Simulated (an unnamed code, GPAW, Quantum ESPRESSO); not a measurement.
# Bands by layer and vacuum level of the (100) face of CsCl-type TiAl (slab Ti3Al2), part 2 of 6

Aim: the bands that angle-resolved photoemission would see on the (100) face of CsCl-type TiAl (slab Ti3Al2), and the vacuum level.

unnamed code, Quantum ESPRESSO 7.5 and GPAW 26.7.0; DFT, PBEsol, plane-wave PAW, default files, scalar-relativistic (the session's first sound run).

So far, work function, upper face (eV): step 2 (relaxing the atoms) 4.07.

## 3. Layer-resolved bands, DOS and potential (continued)

A(k,E), total over k along the path and E. Zero: Fermi level.

Ten even steps from '_' (0.0 eV⁻¹) to '@' (10.8 eV⁻¹), each cell a mean:
```
======**%%@@##++++==--......::--====--==++++----====++======
::::::::::==**==::..::======--::::::--==------====**--::::::
______..::--==++**++====--========++========------::________
____..............::::::::::::::....::--==++++--::......____
......__________..::::::::::::....::::::::__..--::____......
__________..::--==--------------::::..__..--::....::________
______..::::====::..__________....______..____......::..____
....--------..__......______....--..__..__________..::--::..
++++====--::________..........____::::________________::==++
==--::..____..____________________..::..__________....----==
....__________..__________________....__..........__........
__..____________..______________..____..__________........__
____..____________..__________..________________..__....____
....__..____________..........__________..__....__..____....
__....__..________________________________........__......__
______..__..____________________________..............______
____________..________________________............__________
________..____..____________________..__..__________________
__________..__....______________....__..____________________
____________..____..__________..____..______________________
____________________..........______________________________
______________..__________________..________________________
```
Columns: k along the path (Å⁻¹) from 0 to 3.37; rows upwards: E (eV) from -7.7 to 0.876.

A(k,E), top over k along the path and E. Zero: Fermi level.

Ten even steps from '_' (0.00 eV⁻¹) to '@' (4.14 eV⁻¹), each cell a mean:
```
----==++%%@@##++==----::....::::------==++++----==++++------
::::::::::--++==....::--------::..::::--::::::--==**--::::::
______..::====++**++++==========++++++++++==------::________
____................::::::::::::......--====++--........____
......____________::::::::::::::....::::..__..--::______....
__________::::::--::::::::::::::::::..__..::::__..::________
______..::::--==::____________..________..____......--..____
..::--==----..__......______....::..__..__________..::--::..
++++----::..________..........____..::________________::==++
==::::..____..______________________....__________....::--==
....__________..__________________....__..........__........
__..____________..______________..________________..__....__
____..____________..__________..________________..__..______
______..______________........__________..__....__..________
________..________________________________........__________
__________..____________________________......____..________
____________..________________________..__......____________
______________..____________________..______________________
______________....______________....________________________
__________________..__________..____________________________
____________________..........______________________________
____________________________________________________________
```
Columns: k along the path (Å⁻¹) from 0 to 3.37; rows upwards: E (eV) from -7.7 to 0.876.

A(k,E), middle over k along the path and E. Zero: Fermi level.

Values in eV⁻¹, 12 rows by 16 columns, each cell a mean:
```
0.90 1.25 1.97 1.91 1.25 0.87 1.07 1.05 1.28 1.76 1.75 1.58 1.27 1.29 1.17 0.91
0.08 0.21 0.47 0.60 0.87 0.86 0.59 0.65 0.73 0.82 1.04 1.24 0.98 0.93 0.25 0.08
0.44 0.27 0.10 0.23 0.68 0.68 0.66 0.63 0.67 0.63 0.70 0.79 0.87 0.32 0.27 0.44
0.09 0.18 0.56 1.35 1.04 0.83 0.85 0.86 0.66 0.13 0.31 0.49 0.57 0.58 0.31 0.10
1.08 1.34 1.45 0.41 0.12 0.24 0.24 0.24 0.36 0.65 0.30 0.04 0.05 0.30 0.75 1.06
0.86 0.46 0.12 0.35 0.17 0.03 0.03 0.03 0.07 0.61 0.28 0.16 0.22 0.35 0.79 0.89
0.14 0.22 0.03 0.03 0.33 0.21 0.04 0.09 0.39 0.10 0.30 0.07 0.11 0.45 0.34 0.13
0.81 0.38 0.14 0.02 0.03 0.27 0.43 0.38 0.07 0.02 0.23 0.53 0.59 0.41 0.50 0.82
0.07 0.47 0.30 0.09 0.01 0.02 0.02 0.02 0.01 0.02 0.28 0.53 0.65 0.64 0.35 0.06
0.01 0.04 0.42 0.20 0.07 0.01 0.01 0.01 0.02 0.21 0.39 0.46 0.23 0.05 0.02 0.01
0.01 0.01 0.09 0.35 0.17 0.13 0.04 0.08 0.20 0.20 0.26 0.02 0.02 0.01 0.01 0.01
0.00 0.01 0.01 0.25 0.26 0.07 0.16 0.12 0.10 0.41 0.02 0.01 0.01 0.01 0.01 0.00
```
Columns: k along the path (Å⁻¹) from 0 to 3.37; rows upwards: E (eV) from -7.7 to 0.876.

Peaks of A(k,E) at the labelled points: for each region the eleven nearest the zero at most, each over 6 % of that point's highest, and the highest may be left out; weight and spread sum the levels within three half widths or 0.3 eV, so near peaks share levels. Peaks of the spectral function, the first 40 of 66 rows:

| point | weight on | E (eV) | A (1/eV) | weight near the peak | rms spread of levels (eV) |
| --- | --- | --- | --- | --- | --- |
| M | total | -4.5 | 4.021 | 1 | 0 |
| M | total | -2.9 | 10.64 | 3 | 0.033 |
| M | total | -2.42 | 9.16 | 3 | 0.071 |
| M | total | -0.98 | 4.087 | 1 | 0 |
| M | total | 0.4 | 4.649 | 3 | 0.14 |
| M | total | 0.7 | 8.452 | 2 | 0 |
| M | top | -4.5 | 0.605 | 0.147 | 0 |
| M | top | -2.92 | 3.799 | 1.097 | 0.035 |
| M | top | -2.42 | 3.406 | 1.138 | 0.072 |
| M | top | -0.98 | 1.305 | 0.318 | 0 |
| M | top | 0.4 | 2.081 | 1.137 | 0.146 |
| M | top | 0.7 | 2.889 | 0.673 | 0 |
| M | middle | -4.5 | 2.809 | 0.705 | 0 |
| M | middle | -2.9 | 3.211 | 0.804 | 0.014 |
| M | middle | -2.42 | 2.343 | 0.724 | 0.068 |
| M | middle | -0.98 | 1.474 | 0.364 | 0 |
| M | middle | 0.42 | 0.492 | 0.724 | 0.088 |
| M | middle | 0.7 | 2.673 | 0.655 | 0 |
| Γ | total | -7.18 | 3.978 | 1 | 0 |
| Γ | total | -4.46 | 4.001 | 1 | 0 |
| Γ | total | -2.36 | 4.059 | 1 | 0 |
| Γ | total | -1.28 | 7.01 | 2 | 0.033 |
| Γ | total | -0.8 | 4.526 | 1 | 0 |
| Γ | total | -0.48 | 4.579 | 1 | 0 |
| Γ | total | 0.06 | 8.724 | 4 | 0.142 |
| Γ | total | 0.34 | 8.738 | 4 | 0.142 |
| Γ | top | -7.18 | 1.695 | 0.426 | 0 |
| Γ | top | -4.46 | 1.297 | 0.324 | 0 |
| Γ | top | -2.36 | 1.686 | 0.418 | 0 |
| Γ | top | -1.3 | 1.801 | 0.496 | 0.032 |
| Γ | top | -0.8 | 2.142 | 0.497 | 0 |
| Γ | top | -0.48 | 1.496 | 0.311 | 0 |
| Γ | top | 0.06 | 4.144 | 1.512 | 0.135 |
| Γ | top | 0.34 | 2.449 | 1.512 | 0.135 |
| Γ | middle | -7.18 | 0.586 | 0.147 | 0 |
| Γ | middle | -4.46 | 1.407 | 0.352 | 0 |
| Γ | middle | -2.36 | 0.683 | 0.164 | 0 |
| Γ | middle | -1.28 | 3.484 | 1.007 | 0.032 |
| Γ | middle | -0.48 | 1.586 | 0.377 | 0 |
| Γ | middle | 0.34 | 3.833 | 0.963 | 0.025 |

The DOS has structure finer than the step of the table below, so its rows give means over 0.5 eV, whole bins alone (the curve runs from -10.5 to 0.625 eV). Peaks (eV: height): total -2.08: 4.39, -1.27: 4.88, -0.07: 10.8, 0.33: 9.42; Ti 3d -1.18: 3.20, -0.07: 8.70, 0.42: 8.07; Al 3p -3.88: 0.636, -2.77: 1.60, -1.98: 1.60, -1.27: 1.25; Ti 4s -6.97: 0.382, -1.98: 0.422, -1.07: 0.328, -0.07: 1.14; Al 3s -6.97: 0.513, -6.28: 0.642, -5.67: 0.721, -5.17: 0.710.

* holds the states left over by the projection beside any projected weight of its own. The DOS by E, zero at the Fermi level; means over each step; values in states/eV/cell:

| E (eV) | total | Ti 3d | Al 3p | Ti 4s | Al 3s | Ti 4p* |
| --- | --- | --- | --- | --- | --- | --- |
| -9.5 | 0 | 0 | 0 | 0 | 0 | 0 |
| -9.0 | 0.0141 | 2.1e-5 | 6.3e-4 | 0.00857 | 0.00475 | 1.1e-4 |
| -8.5 | 0.320 | 0.00149 | 0.0245 | 0.184 | 0.108 | 0.00298 |
| -8.0 | 0.418 | 0.00573 | 0.0588 | 0.206 | 0.141 | 0.00556 |
| -7.5 | 0.478 | 0.0125 | 0.0906 | 0.197 | 0.170 | 0.00830 |
| -7.0 | 0.954 | 0.0370 | 0.175 | 0.306 | 0.415 | 0.0210 |
| -6.5 | 0.986 | 0.0761 | 0.218 | 0.240 | 0.428 | 0.0239 |
| -6.0 | 1.23 | 0.153 | 0.289 | 0.206 | 0.557 | 0.0311 |
| -5.5 | 1.34 | 0.273 | 0.287 | 0.108 | 0.637 | 0.0333 |
| -5.0 | 1.23 | 0.382 | 0.256 | 0.0521 | 0.514 | 0.0234 |
| -4.5 | 0.970 | 0.288 | 0.321 | 0.130 | 0.220 | 0.0118 |
| -4.0 | 1.15 | 0.273 | 0.495 | 0.220 | 0.149 | 0.0166 |
| -3.5 | 1.15 | 0.265 | 0.572 | 0.220 | 0.0761 | 0.0199 |
| -3.0 | 2.48 | 0.776 | 1.27 | 0.281 | 0.109 | 0.0473 |
| -2.5 | 3.03 | 1.23 | 1.34 | 0.266 | 0.134 | 0.0543 |
| -2.0 | 4.01 | 1.94 | 1.45 | 0.326 | 0.208 | 0.0789 |
| -1.5 | 3.18 | 2.01 | 0.871 | 0.137 | 0.0665 | 0.0911 |
| -1.0 | 4.18 | 2.94 | 0.785 | 0.274 | 0.0313 | 0.150 |
| -0.5 | 3.90 | 3.17 | 0.318 | 0.256 | 0.0315 | 0.122 |
| 0.0 | 8.89 | 7.31 | 0.338 | 0.823 | 0.130 | 0.281 |

Sums over each group's atoms; a table of it gives point samples, which can step over narrow peaks. Table of DOS of the group by E, zero at the Fermi level; 7 of 10 lines; values in states/eV:

| E (eV) | layer 3: Ti 3d | layer 1: Ti 3d | other layers: Ti 3d | layer 2: Al 3p | other layers: Al 3p | layer 2: Al 3s | other layers: Al 3s |
| --- | --- | --- | --- | --- | --- | --- | --- |
| -9.5 | 0 | 0 | 0 | 0 | 0 | 0 | 0 |
| -9.0 | 0 | 0 | 0 | 9.8e-5 | 9.8e-5 | 7.9e-4 | 7.9e-4 |
| -8.5 | 1.4e-4 | 5.5e-4 | 5.5e-4 | 0.0114 | 0.0114 | 0.0552 | 0.0552 |
| -8.0 | 6.3e-4 | 0.00199 | 0.00199 | 0.0245 | 0.0245 | 0.0600 | 0.0600 |
| -7.5 | 0.00267 | 0.00490 | 0.00490 | 0.0449 | 0.0449 | 0.0799 | 0.0799 |
| -7.0 | 0.0120 | 0.0130 | 0.0130 | 0.0936 | 0.0936 | 0.234 | 0.234 |
| -6.5 | 0.0372 | 0.0173 | 0.0173 | 0.101 | 0.101 | 0.197 | 0.197 |
| -6.0 | 0.0707 | 0.0347 | 0.0347 | 0.133 | 0.133 | 0.256 | 0.256 |
| -5.5 | 0.138 | 0.0571 | 0.0571 | 0.131 | 0.131 | 0.306 | 0.306 |
| -5.0 | 0.217 | 0.0657 | 0.0657 | 0.103 | 0.103 | 0.234 | 0.234 |
| -4.5 | 0.166 | 0.0555 | 0.0555 | 0.155 | 0.155 | 0.102 | 0.102 |
| -4.0 | 0.141 | 0.0686 | 0.0686 | 0.249 | 0.249 | 0.0801 | 0.0801 |
| -3.5 | 0.122 | 0.0682 | 0.0682 | 0.272 | 0.272 | 0.0369 | 0.0369 |
| -3.0 | 0.388 | 0.207 | 0.207 | 0.650 | 0.650 | 0.0645 | 0.0645 |
| -2.5 | 0.542 | 0.310 | 0.310 | 0.638 | 0.638 | 0.0625 | 0.0625 |
| -2.0 | 0.718 | 0.653 | 0.653 | 0.773 | 0.773 | 0.117 | 0.117 |
| -1.5 | 0.698 | 0.617 | 0.617 | 0.412 | 0.412 | 0.0334 | 0.0334 |
| -1.0 | 1.01 | 1.00 | 1.00 | 0.392 | 0.392 | 0.0144 | 0.0144 |
| -0.5 | 1.16 | 0.819 | 0.819 | 0.146 | 0.146 | 0.0114 | 0.0114 |
| 0.0 | 1.25 | 3.27 | 3.27 | 0.169 | 0.169 | 0.0863 | 0.0863 |
| 0.5 | 2.88 | 2.53 | 2.53 | 0.302 | 0.302 | 0.0261 | 0.0261 |

This run's widths, added to any smearing of the DOS itself: Gaussian 0.1 eV, Lorentzian 0.1 eV. Intensity against binding energy, zero at the Fermi level; values in % of the maximum within 13 eV:

| binding energy (eV) | 21.2 eV | 100 eV | 1486.7 eV | 2150 eV | 5414.7 eV |
| --- | --- | --- | --- | --- | --- |
| -1 | 0.768 | 0.768 | 0.834 | 0.848 | 0.847 |
| 0 | 57.3 | 57.7 | 59.1 | 59.9 | 60.9 |
| 1 | 44.0 | 43.8 | 44.6 | 43.2 | 38.0 |
| 2 | 30.3 | 31.0 | 47.4 | 52.5 | 60.1 |
| 3 | 12.8 | 13.6 | 28.1 | 33.0 | 41.6 |
| 4 | 4.93 | 5.34 | 19.1 | 25.0 | 36.7 |
| 5 | 5.79 | 6.02 | 26.5 | 34.8 | 47.8 |
| 6 | 2.99 | 3.54 | 30.9 | 42.9 | 64.5 |
| 7 | 1.34 | 1.87 | 29.3 | 42.0 | 67.6 |
| 8 | 0.383 | 0.555 | 10.9 | 16.0 | 27.1 |
| 9 | 0.0660 | 0.0781 | 0.850 | 1.23 | 2.05 |
| 10 | 0.0382 | 0.0413 | 0.206 | 0.281 | 0.433 |

Maxima picked by a test of local sharpness, so broad peaks and shoulders can be missing; peaks within 0.45 eV of a curve's cut are left out. Valence peaks, by row, the first 40 of 51 rows:

| photon energy (eV) | binding energy (eV) | height (% of the maximum within 13 eV) | main shell | its share (%) |
| --- | --- | --- | --- | --- |
| 21.2 | 5.2 | 6.809 | Ti 3d | 88.12 |
| 21.2 | 4.8 | 6.15 | Ti 3d | 91.1 |
| 21.2 | 3.9 | 5.35 | Ti 3d | 90.14 |
| 21.2 | 2.75 | 16.8 | Ti 3d | 94.94 |
| 21.2 | 2.05 | 30.41 | Ti 3d | 96.63 |
| 21.2 | 1.15 | 45.83 | Ti 3d | 98.6 |
| 21.2 | 0.15 | 100 | Ti 3d | 99.27 |
| 100 | 5.2 | 7.213 | Ti 3d | 78.33 |
| 100 | 4.8 | 6.36 | Ti 3d | 82.84 |
| 100 | 3.9 | 5.813 | Ti 3d | 79.31 |
| 100 | 2.75 | 17.43 | Ti 3d | 87.07 |
| 100 | 2.05 | 31.22 | Ti 3d | 91.77 |
| 100 | 1.15 | 45.73 | Ti 3d | 96.46 |
| 100 | 0.15 | 100 | Ti 3d | 98.68 |
| 1487 | 8.2 | 14.16 | Al 3s | 48.64 |
| 1487 | 7.7 | 15.68 | Al 3s | 52.95 |
| 1487 | 6.9 | 31.65 | Al 3s | 64.19 |
| 1487 | 6.25 | 35.36 | Al 3s | 70.37 |
| 1487 | 5.65 | 36.48 | Al 3s | 77.22 |
| 1487 | 5.25 | 36.29 | Al 3s | 76.52 |
| 1487 | 4.8 | 24.8 | Al 3s | 70.8 |
| 1487 | 3.9 | 20.51 | Al 3s | 35.28 |
| 1487 | 2.8 | 31.78 | Ti 3d | 35.89 |
| 1487 | 2.05 | 48.44 | Ti 3d | 43.2 |
| 1487 | 1.15 | 48.12 | Ti 3d | 66.86 |
| 1487 | 0.15 | 100 | Ti 3d | 70.25 |
| 2150 | 8.2 | 20.88 | Ti 4s | 51.72 |
| 2150 | 7.7 | 22.85 | Al 3s | 51.14 |
| 2150 | 6.9 | 45.3 | Al 3s | 63.14 |
| 2150 | 6.25 | 49.53 | Al 3s | 70.74 |
| 2150 | 5.65 | 49.8 | Al 3s | 79.64 |
| 2150 | 5.25 | 48.25 | Al 3s | 81.01 |
| 2150 | 4.8 | 32.14 | Al 3s | 76.89 |
| 2150 | 3.9 | 26.72 | Ti 4s | 41.12 |
| 2150 | 2.8 | 36.07 | Ti 4s | 34.88 |
| 2150 | 2.05 | 53.89 | Ti 3d | 30.71 |
| 2150 | 1.15 | 47.04 | Ti 3d | 54.07 |
| 2150 | 0.1 | 100 | Ti 3d | 54.01 |
| 5415 | 8.2 | 35.76 | Ti 4s | 59.6 |
| 5415 | 7.7 | 38.25 | Ti 4s | 54.2 |

From the Fermi level. The planar mean, electrostatic potential by z:

z (Å), planar mean, electrostatic potential (eV) and a bar from the least value:
```
      0.0       4.08 ##############################
      0.5       4.08 ##############################
      1.0       4.08 ##############################
      1.5       4.08 ##############################
      2.0       4.08 ##############################
      2.5       4.07 ##############################
      3.0       4.06 ##############################
      3.5       4.02 ##############################
      4.0       3.91 ##############################
      4.5       3.60 #############################
      5.0       2.80 ###########################
      5.5       0.79 ######################
      6.0      -4.57 ##########
      6.5      -8.68 
      7.0      -8.03 ##
      7.5      -5.56 #######
      8.0      -4.36 ##########
      8.5      -4.70 #########
      9.0      -5.98 ######
      9.5      -8.74 
     10.0      -8.21 #
     10.5      -5.32 ########
     11.0      -4.48 ##########
     11.5      -4.59 ##########
     12.0      -6.13 ######
     12.5      -8.63 
     13.0      -8.04 ##
     13.5      -2.71 ##############
     14.0       1.56 ########################
     14.5       3.11 ############################
     15.0       3.72 #############################
     15.5       3.95 ##############################
     16.0       4.04 ##############################
     16.5       4.06 ##############################
     17.0       4.07 ##############################
     17.5       4.08 ##############################
     18.0       4.08 ##############################
     18.5       4.08 ##############################
     19.0       4.08 ##############################
```

Shapes are the site's partial DOS without matrix elements, which overweights lines from ligand s bands. Table of intensity by emission energy less the core level's binding energy, zero at the Fermi level; read off at these points; values in % of the unpolarised maximum:

| emission energy less the core level's binding energy (eV) | Ti L-alpha | Al K-beta | Al K-beta, E along x | Al K-beta, E along y | Al K-beta, E along z | Al L2,3 |
| --- | --- | --- | --- | --- | --- | --- |
| -10.00 | 0.128 | 0.706 | 0.730 | 0.730 | 0.656 | 0.0159 |
| -9.50 | 0.149 | 0.937 | 0.975 | 0.975 | 0.860 | 0.0318 |
| -9.00 | 0.183 | 1.53 | 1.56 | 1.56 | 1.46 | 1.85 |
| -8.50 | 0.261 | 3.29 | 3.45 | 3.45 | 2.99 | 16.7 |
| -8.00 | 0.416 | 5.88 | 6.73 | 6.73 | 4.19 | 22.9 |
| -7.50 | 0.677 | 8.82 | 10.4 | 10.4 | 5.62 | 28.8 |
| -7.00 | 1.32 | 13.7 | 16.1 | 16.1 | 8.80 | 62.5 |
| -6.50 | 2.45 | 18.4 | 22.1 | 22.1 | 10.8 | 70.7 |
| -6.00 | 4.35 | 22.3 | 27.1 | 27.1 | 12.7 | 89.5 |
| -5.50 | 7.11 | 23.5 | 27.9 | 27.9 | 14.7 | 99.9 |
| -5.00 | 9.09 | 24.0 | 27.4 | 27.4 | 17.1 | 79.6 |
| -4.50 | 8.03 | 29.2 | 29.7 | 29.7 | 28.1 | 36.8 |
| -4.00 | 7.91 | 40.0 | 37.5 | 37.5 | 45.0 | 23.4 |
| -3.50 | 9.73 | 54.9 | 54.0 | 54.0 | 56.8 | 13.5 |
| -3.00 | 19.9 | 85.4 | 92.2 | 92.2 | 71.9 | 16.8 |
| -2.78 | 25.5 | 94.8 | 99.9 | 99.9 | 84.7 | 18.6 |
| -2.50 | 32.8 | 99.0 | 95.1 | 95.1 | 107 | 22.8 |
| -2.28 | 39.7 | 100.0 | 87.2 | 87.2 | 125 | 30.4 |
| -2.00 | 45.1 | 94.8 | 74.1 | 74.1 | 136 | 30.7 |
| -1.50 | 53.7 | 73.8 | 55.9 | 55.9 | 110 | 11.7 |
| -1.00 | 68.7 | 56.6 | 40.5 | 40.5 | 88.7 | 5.40 |
| -0.50 | 83.6 | 31.9 | 19.5 | 19.5 | 56.5 | 6.54 |
| -0.28 | 99.0 | 25.1 | 15.5 | 15.5 | 43.6 | 12.2 |
| 0.00 | 77.5 | 16.8 | 11.3 | 11.3 | 27.0 | 11.7 |
| 0.50 | 11.8 | 5.90 | 4.29 | 4.29 | 8.78 | 0.382 |
| 1.00 | 3.09 | 2.98 | 2.27 | 2.27 | 4.30 | 0.0121 |

Cost of the run (unnamed code, SCF, states at listed k-points, fields at the nuclei and DOS, PBEsol, Ti3Al2, 5 atoms, k-mesh 12×12×1, cutoff 420 eV): 6.1 s of wall time on 8 threads of Arm Neoverse N1, shared host.

(Continued in part 3 of 6.)

[Logs are printed without paths, hosts, clocks, repeated set-up lines and the standing remarks that a program may print on its own settings, such as how far it seeks lower states.]

[Hosts, paths, dates, database ids (printed as entryN), source tags and the programs' standing remarks are cut or masked in the printed files.]

[Maps of the electrostatic potential energy from the unnamed code leave out the sawtooth potential of an applied field or a dipole correction, so their vacuum need not be flat; work functions include it.]
